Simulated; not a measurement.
# CaHBr (layers cut from the bulk crystal): the gap up the ladder of methods

Aim: the gap of CaHBr (layers cut from the bulk crystal) at several levels of theory on one structure, with the time that each takes.

Program: an electronic-structure code. Level of theory: density functionals, hybrids and G0W0, plane waves, PAW. Results are calculated unless marked as measured.

## 1. The starting structure

The cell holds 6 atoms: 2 Br, 2 Ca and 2 H. Its edges and angles: a = 3.730 Å, b = 3.730 Å, c = 33.700 Å, α = 90.0°, β = 90.0°, γ = 90.0°. It derives from CaHBr. Vacuum lies along c.

The structure was relaxed with PBEsol-D3(BJ). In the band run's own cell and settings the largest force is 0.06 eV/Å. The runs that relaxed it are not among those shown. The Coulomb interaction is cut off across the vacuum.

The logs state that the PAW files were generated under PBE.

## 2. PBEsol on the 6×6×1 mesh

Levels along a band path and on the mesh show where this functional puts the band edges.

This step: DFT, PBEsol, plane waves, PAW; PAW set soft_1.

input.yaml

```yaml
crystal:
  lattice:
    - [3.7297244495, 0.0, 0.0]
    - [0.0, 3.7297244495, 0.0]
    - [0.0, 0.0, 33.7]
  atoms:
    - { symbol: Br, position: [0.0, 0.5, 0.4221860455] }
    - { symbol: Ca, position: [0.5, 0.0, 0.4621029006] }
    - { symbol: H, position: [0.5, 0.5, 0.5] }
    - { symbol: H, position: [0.0, 0.0, 0.5] }
    - { symbol: Ca, position: [0.0, 0.5, 0.5378970994] }
    - { symbol: Br, position: [0.5, 0.0, 0.5778139545] }
  periodic: [true, true, false]
kpoints:
  mp_grid: { grid: [6, 6, 1] }
  band_path:
    path: [[0, 0, 0], [0.5, 0, 0], [0.5, 0.5, 0], [0, 0.5, 0], [0, 0, 0]]
    npoints: 10
hamiltonian:
  xc: pbesol
  pseudopotentials: { kind: paw, paw: { folder: soft_1 }, xc_functional: pbe }
scf:
  occupations: { method: fermi_dirac, width: 0.02 }
  n_extra_bands: 6
output:
  eigenvalues: true
  forces: true
  stress: true
  write_density: true
  write_potential: true
  elf: true
  volumetric_format: npy
```

Command:

```sh
$ dft run input.yaml --threads 2 --pin off --max-ram 92160MiB --backend cuda --events-out ev --progress --plain --runs-dir out --devices 1 --max-vram 13GiB
```

Numbers of over 12 decimals in the logs are rounded to 6 here.

The program printed:

```text
scf.n_extra_bands = 6 over 18 filled bands (N_el = 36.0): the run solves 24 bands
GPUs: using 1 of 1 available (devices: 1).
Engine: dft, x86_64-unknown-linux-gnu
Pseudopotentials: kind: paw
Pseudopotential: Br, paw, valence charge 7, recommended cutoff 420 eV (normal), soft_1/Br.paw
Pseudopotential: Ca, paw, valence charge 10, recommended cutoff 420 eV (normal), soft_1/Ca.paw
Pseudopotential: H, paw, valence charge 1, recommended cutoff 420 eV (normal), soft_1/H.paw
Functional definition: PBEsol
  exchange = pbesol_x
  correlation = pbesol_c
device memory: the entry about to start is reckoned to put 2.4 GiB on a device that reports 52.4 GiB free (of which the cap on the GPU budget leaves the run 13.0 GiB)
GPU FFT provider: cuFFT
GPU libraries: cuBLAS 13.8.2, cuFFT 12.4.0, cuSOLVER 12.3.4
Crystal: 6 atoms, lattice volume = 468.795 Å³
Basis set: ecut = 420 eV, 9161 PW (Γ), exchange–correlation on 50×50×480 points (8 copies of the dense FFT grid, shifted against one another)
Bands: 24, of which v1, the nominal top of the filled ones, is band 18 counted from 1 (17 counted from 0)
Symmetry: 16 space group operations
Space group: P4/nmm (ITA 129), of the structure as read, at distance tolerance 7.8e-5 Å
k-points: 10 of 36
Non-local potential: Br, projectors of the file, l = 0: 2, l = 1: 2, l = 2: 2
Non-local potential: Ca, projectors of the file, l = 0: 3, l = 1: 2, l = 2: 2
Non-local potential: H, projectors of the file, l = 0: 2, l = 1: 1
PAW form: soft (Blöchl's): semilocal exchange-correlation on the pseudo side does not see the compensation charge
PAW frozen core: Br, regenerated for the run's functional, and the local potential with it (the file was generated under x = pbe(κ = 0.804, μ = 0.219515), c = pbe(β = 0.066725))
PAW frozen core: Ca, regenerated for the run's functional, and the local potential with it (the file was generated under x = pbe(κ = 0.804, μ = 0.219515), c = pbe(β = 0.066725))
PAW one-centre angular grid: Br, 110 points (default); XC on 64 Gauss nodes
PAW one-centre angular grid: Ca, 110 points (default); XC on 64 Gauss nodes
PAW one-centre angular grid: H, 110 points (default); XC on 64 Gauss nodes
Initial density: superposition of atomic densities (neutral atoms: chi_scale 0, normalization atom)
Initial wavefunctions: pseudopotential atomic-orbital guess
GPU buffer pool allocated for 150000 grid points (all kernels)
GPU transforms: local potential and band sums: pruned to the plane-wave sphere, on 25×25×225
Functional: x = pbesol(κ = 0.804, μ = 0.123457), c = pbesol(β = 0.046)
SCF iter   1: F=—  HF=-9101.199070 eV  |F-HF|=—  |Δ(HF+E_count)|=         —  Δρ=2.14e-2  dr2=4.48e0  ethr=3.10e-3  ⟨swp⟩=25.1  Hψ=3241  notcnv=0
preconditioner: auto → Resta (q_TF=auto, 1.779 Å⁻¹)  ε∞=1.7  [insulator: Δε(μ)=3.948 eV  Ē_g=9.288 eV  σ=0.020 eV  W_gap=1.00  n_scr=46 (ndim 8)  ℏωp=7.7 eV  f_vac=0.723  D(μ)=0.00/eV (n_scr^D=0)  ε∞_Penn≈1.7  vacuum switching on, ρ_ref=6.3e-3 e/Å³]
SCF iter   2: F=—  HF=-9100.001841 eV  |F-HF|=—  |Δ(HF+E_count)|=    1.20e0  Δρ=8.38e-3  dr2=4.66e-1  ethr=3.10e-3  ⟨swp⟩=3.9  Hψ=508  notcnv=0  defer=20
SCF iter   3: F=—  HF=-9099.900843 eV  |F-HF|=—  |Δ(HF+E_count)|=   1.01e-1  Δρ=2.83e-3  dr2=5.35e-2  ethr=1.29e-3  ⟨swp⟩=2.3  Hψ=445  notcnv=0  defer=20
SCF iter   4: F=—  HF=-9099.904115 eV  |F-HF|=—  |Δ(HF+E_count)|=   3.27e-3  Δρ=9.36e-4  dr2=3.02e-3  ethr=1.49e-4  ⟨swp⟩=4.0  Hψ=549  notcnv=0  defer=20
SCF iter   5: F=—  HF=-9099.907163 eV  |F-HF|=—  |Δ(HF+E_count)|=   3.05e-3  Δρ=2.06e-4  dr2=2.07e-4  ethr=8.39e-6  ⟨swp⟩=3.0  Hψ=510  notcnv=0  defer=20
SCF iter   6: F=—  HF=-9099.907187 eV  |F-HF|=—  |Δ(HF+E_count)|=   2.31e-5  Δρ=4.09e-5  dr2=5.55e-6  ethr=5.74e-7  ⟨swp⟩=3.2  Hψ=483  notcnv=0  defer=20
SCF iter   7: F=—  HF=-9099.907074 eV  |F-HF|=—  |Δ(HF+E_count)|=   1.13e-4  Δρ=9.31e-6  dr2=4.20e-7  ethr=1.54e-8  ⟨swp⟩=2.8  Hψ=454  notcnv=0  defer=20
SCF iter   8: F=-9099.907074 eV  HF=-9099.907074 eV  |F-HF|=8.87e-9  |Δ(HF+E_count)|=   7.73e-7  Δρ=1.79e-6  dr2=1.66e-8  ethr=2.78e-10  ⟨swp⟩=26.9  Hψ=2869  notcnv=0
SCF 1 converged in 8 iterations: F = -9099.907074 eV  dr2 = 1.66e-8
[...]
device memory: the entry about to start is reckoned to put 2.1 GiB on a device that reports 52.2 GiB free (of which the cap on the GPU budget leaves the run 13.0 GiB)
NSCF: frozen V_eff on 41 k-points
SCF converged after 8 iterations
Free energy (F): -9099.907074 eV
Harris-Foulkes:  -9099.907074 eV  (|F-HF|=8.87e-9)
Internal energy: -9099.907074 eV  (E = F + TS)
E sigma→0 (E₀):  -9099.907074 eV
Fermi energy:    -4.727496 eV
--- Per-component energies (eV) ---
  E_band       = -708.366708
  E_kinetic    = 802.097943
  E_local      = -53780.918505  (includes V_loc(G=0)·N_el)
  E_nonlocal   = 286.895197
  E_hartree    = 26350.602672
  E_xc         = -663.480851
  E_vxc        = -560.766831  (∫ρ·V_xc dr)
  E_paw        = -6226.256083  (= ΣΔE_a)
  E_vpaw       = -156.873979  (= ΣTr[D̂ρ^β])
  E_aug_tail   = -0.001882  (compensation charges beyond the density's cutoff)
  E_ewald      = 24130.732302
  E_core_change = 0.422131  (= ΣΔE_core)
  E_smearing   = -0.000000  (= −TS)
  E_closure    = -0.000000  (closes the sum)
  Σ components = -9099.907074   (vs F -9099.907074, Δ=0.00e0)
--- Forces (eV/Å), atoms counted from 1 ---
  atom   1  Br    -0.00000000     0.00000000    -0.05743869
  atom   2  Ca    -0.00000000    -0.00000000    -0.04337727
  atom   3  H      0.00000000     0.00000000    -0.00000000
  atom   4  H      0.00000000     0.00000000     0.00000000
  atom   5  Ca    -0.00000000     0.00000000     0.04337727
  atom   6  Br    -0.00000000     0.00000000     0.05743869
  max |Σ_I F_I| component: 6.94e-18 eV/Å
--- 2D stress c σ (N/m, compression-positive) ---
        1.115630       0.000000       0.000000
        0.000000       1.115630       0.000000
        0.000000       0.000000       0.000000
  P = ½ c Tr σ = 1.1156 N/m
--- Band table (eV; the first three rows and the last of 10) ---
  k-point 0: bands = [... 14 lower, -7.5239, -7.5239, -7.2863, -6.7739, -2.6972, -1.9634 (-1.9634°), -1.3212, -1.1285, ... 2 higher]
  k-point 1: bands = [... 14 lower, -7.5328, -7.5125, -7.1388, -6.7977, -2.2916, -1.9247, -1.5805 (-1.5805°), -1.3129 (-1.3129°), ... 2 higher]
  k-point 2: bands = [... 14 lower, -7.5194, -7.4995, -7.1389, -7.1349, -2.1466, -1.9413, -1.3954, -0.9662, ... 2 higher]
  k-point 9: bands = [... 14 lower, -8.1686, -8.1686, -7.6924, -7.6924, -2.1716, -2.1716, -0.4720, -0.4720, ... 2 higher]
  ° read free of the cell's end (the report's vacuum.weakly_bound_levels)
```

Elapsed: 7.5 s, on 1 × NVIDIA H100 80GB HBM3 (shared by 6 runs) with 2 threads of AMD EPYC 7R13 (Zen 3), shared host; peak memory 1.1 GiB.

In the SCF lines HF is the Harris–Foulkes energy and dr2 the Hartree energy of the density residual, in eV; the loop may stop once dr2 is under the threshold and the program's other checks hold. Hψ counts applications of the Hamiltonian.

This step gave:

| Item | Value |
| --- | --- |
| filled bands | 18 |
| gap | 4.062 eV |
| valence top at | k = (0.100, 0.000, 0.000) |
| conduction bottom at | Γ |
| least direct gap | 4.077 eV |
| cell height | 33.7 Å |
| thickness between outer atoms | 5.245 Å |
| ionisation potential (top face) | 6.759 eV |
| electron affinity (top face) | 2.697 eV |

Over mesh and path the gap is 4.062 eV, from k = (0.100, 0.000, 0.000) to k = Γ. The least direct gap found is 4.077 eV, at k = Γ. On the 6×6×1 mesh alone the same run gives 4.077 eV, so that mesh misses an edge of PBEsol: 4.077 − 4.062 = +0.015 eV.

## 3. PBEsol+SOC on the 6×6×1 mesh

This run has two-component orbitals with spin-orbit coupling.

This step: DFT, PBEsol with spin-orbit coupling, plane waves, PAW; PAW set soft_1.

input.yaml

```yaml
crystal:
  lattice:
    - [3.7297244495, 0.0, 0.0]
    - [0.0, 3.7297244495, 0.0]
    - [0.0, 0.0, 33.7]
  atoms:
    - { symbol: Br, position: [0.0, 0.5, 0.4221860455] }
    - { symbol: Ca, position: [0.5, 0.0, 0.4621029006] }
    - { symbol: H, position: [0.5, 0.5, 0.5] }
    - { symbol: H, position: [0.0, 0.0, 0.5] }
    - { symbol: Ca, position: [0.0, 0.5, 0.5378970994] }
    - { symbol: Br, position: [0.5, 0.0, 0.5778139545] }
  periodic: [true, true, false]
kpoints:
  mp_grid: { grid: [6, 6, 1] }
  band_path:
    path:
      - [0.0, 0.0, 0.0]
      - [0.5, 0.0, 0.0]
      - [0.5, 0.5, 0.0]
      - [0.0, 0.5, 0.0]
      - [0.1, 0.0, 0.0]
    npoints: 1
hamiltonian:
  xc: pbesol
  pseudopotentials: { kind: paw_fr, paw: { folder: soft_1 }, xc_functional: pbe }
scf:
  occupations: { method: fixed }
  n_extra_bands: 12
magnetization:
  noncollinear: true
  spin_orbit: true
output:
  eigenvalues: true
  forces: true
  stress: true
```

The program printed:

```text
[...]
GPUs: using 1 of 1 available (devices: 1).
[...]
non-collinear run that drives no moment, with spin-orbit: no starting moment large enough to seed its density (crystal.atoms[].spin), no starting occupations that ask for one, no magnetisation constraint and no magnetic field, so the semilocal B_xc is pinned to zero
[...]
GPU FFT provider: cuFFT
GPU libraries: cuBLAS 13.8.2, cuFFT 12.4.0, cuSOLVER 12.3.4
Crystal: 6 atoms, lattice volume = 468.795 Å³
Basis set: ecut = 420 eV, 9161 PW (Γ), exchange–correlation on 50×50×480 points (8 copies of the dense FFT grid, shifted against one another)
Bands: 48, of which v1, the nominal top of the filled ones, is band 36 counted from 1 (35 counted from 0)
Symmetry: 16 space group operations + 16 with time reversal
[...]
k-points: 10 of 36
[...]
atom   4  H      0.00000000     0.00000000    -0.00000000
  atom   5  Ca     0.00000000     0.00000000     0.04203744
  atom   6  Br     0.00000000     0.00000000     0.05882823
  max |Σ_I F_I| component: 6.94e-18 eV/Å
--- 2D stress c σ (N/m, compression-positive) ---
        1.120690       0.000000       0.000000
        0.000000       1.120690       0.000000
        0.000000       0.000000       0.000000
  P = ½ c Tr σ = 1.1207 N/m
--- Band table (eV; the first three rows and the last of 10) ---
  k-point 0: bands = [... 32 lower, -7.2066, -7.2066, -6.7723, -6.7723, -2.6958, -2.6958, -1.9617 (-1.9617°), -1.9617 (-1.9617°), ... 8 higher]
  k-point 1: bands = [... 32 lower, -7.0888, -7.0888, -6.7912, -6.7912, -2.2904, -2.2904, -1.9228, -1.9228, ... 8 higher]
  k-point 2: bands = [... 32 lower, -7.1276, -7.1276, -7.0860, -7.0860, -2.1452, -2.1452, -1.9399, -1.9399, ... 8 higher]
  k-point 9: bands = [... 32 lower, -7.6899, -7.6899, -7.6899, -7.6899, -2.1707, -2.1707, -2.1707, -2.1707, ... 8 higher]
  ° read free of the cell's end (the report's vacuum.weakly_bound_levels)
[key lines of the parts left out:]
SCF converged after 9 iterations
Magnetization: |M| = 0.0000 μB,  M = (+0.0000, +0.0000, +0.0000) μB
Free energy (F): -9100.678473 eV
Fermi energy:    -6.772325 eV
```

It took 7.7 s on 1 × NVIDIA H100 80GB HBM3 (shared by 6 runs) with 2 threads; peak memory 1.1 GiB; 8.6 s of CPU time.

This step gave:

- gap: 4.059 eV
- valence top at: k = (0.100, 0.000, 0.000)
- conduction bottom at: Γ
- least direct gap: 4.077 eV
- cell height: 33.7 Å
- thickness between outer atoms: 5.245 Å
- ionisation potential (top face): 6.754 eV
- electron affinity (top face): 2.696 eV

Over mesh and listed points the gap is 4.059 eV, from k = (0.100, 0.000, 0.000) to k = Γ. The least direct gap found is 4.077 eV, at k = Γ. On the 6×6×1 mesh alone the same run gives 4.077 eV, so that mesh misses an edge of PBEsol+SOC: 4.077 − 4.059 = +0.018 eV. PBEsol+SOC against PBEsol: 4.059 − 4.062 = −0.003 eV, with the same mesh, set of files (read in its fully relativistic form for the spin-orbit run) and cutoff, and both edges at the same k points. The spin-orbit run sees mesh and listed points alone, so its gap is an upper bound: the coupling can move an edge off these points, and the change over the zone, its sign included where it is small, is not known.

(Continued in part 2 of 2.)

[Paths, hosts, dates, memory and timing lines, banners, echoed tables and standing remarks are left out of the program output.]

[Logs are printed without paths, hosts, clocks, repeated set-up lines and the standing remarks that a program may print on its own settings, such as how far it seeks lower states.]

[Runs of the session that timed out or met a known fault of the program may be left out.]

[Cells called generated may have been cut or substituted from an entry of the Crystallography Open Database or the Materials Project.]

[Hosts, paths, dates, database ids (printed as entryN), source tags and the programs' standing remarks are cut or masked in the printed files.]
